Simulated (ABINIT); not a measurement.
SiC (P6_3mc), treated twice.

```
Si C
1.0
     3.07569    0.00000    0.00000
    -1.53785    2.66363    0.00000
     0.00000    0.00000   10.07065
Si C
4 4
Direct
  0.66667 0.33333 0.93784
  0.33333 0.66667 0.43784
  0.00000 0.00000 0.68789
  0.00000 0.00000 0.18789
  0.66667 0.33333 0.74980
  0.33333 0.66667 0.24980
  0.00000 0.00000 0.50046
  0.00000 0.00000 0.00046
```

The cell and positions are those that the Materials Project relaxed with its own functionals (PBE, PBE+U or r2SCAN), kept fixed.

The first (ABINIT, G0W0 on PBE, norm-conserving files, 3×3×2 mesh, 142 bands, screening to 130.6 eV, Godby-Needs plasmon pole) moved the gap on the mesh from 3.01 eV to 3.62 eV.

What gap does the second give (ABINIT, evGW0 on PBE, norm-conserving files, 3×3×2 mesh, 142 bands, screening to 130.6 eV, Godby-Needs plasmon pole, carried to self-consistency)?

3.66 eV, that is +0.04 eV from the first. Updating the levels in G widens the gap a little.

A denser mesh or path gives a starting gap of 2.23 eV: the GW mesh misses a band edge, so its gaps are not the fundamental one.

The 3×3×2 mesh is coarse for this cell, which bears on the long-range parts of exchange and screening.

Measured cost of this study's runs, whether or not they are used above (ABINIT, PBE, SiC, 8 atoms, cutoff 37 Ha), all on 4 MPI ranks of AMD EPYC 9R45 (Zen 5), shared host:

| run | k-mesh | bands | screening cutoff | frequencies | runs | wall time |
| --- | --- | --- | --- | --- | --- | --- |
| SCF | 6×6×2 | – | – | – | 1 | 11 s |
| states at fixed density | 3×3×2 | 156 | – | – | 1 | 37 s |
| screening | 3×3×2 | 142 | 4.8 Ha | plasmon pole | 1 | 15 s |
| G0W0 self-energy | 3×3×2 | 142 | 4.8 Ha | plasmon pole | 1 | 7.7 s |
| evGW0 self-energy, one cycle | 3×3×2 | 142 | 4.8 Ha | plasmon pole | 3 | 91 to 94 s each |

Each time is that of one step. Some steps read the files of earlier runs, which need not all be listed here.

[Paths, hosts, dates, memory and timing lines, banners, echoed tables and standing remarks are left out of the program output.]

[Logs are printed without paths, hosts, clocks, repeated set-up lines and the standing remarks that a program may print on its own settings, such as how far it seeks lower states.]

[Runs of the session that timed out or met a known fault of the program may be left out.]

[Hosts, paths, dates, database ids (printed as entryN), source tags and the programs' standing remarks are cut or masked in the printed files.]

[G0W0 gaps are taken among the corrected bands and points alone; a level outside them can change the order at an edge.]

[Where the unnamed code stands beside ABINIT at settings called matched, ABINIT's density can come from a denser mesh and the files from another edition; pairs whose starting gaps differed by over 0.03 eV were left out, so agreement reads better than it is.]
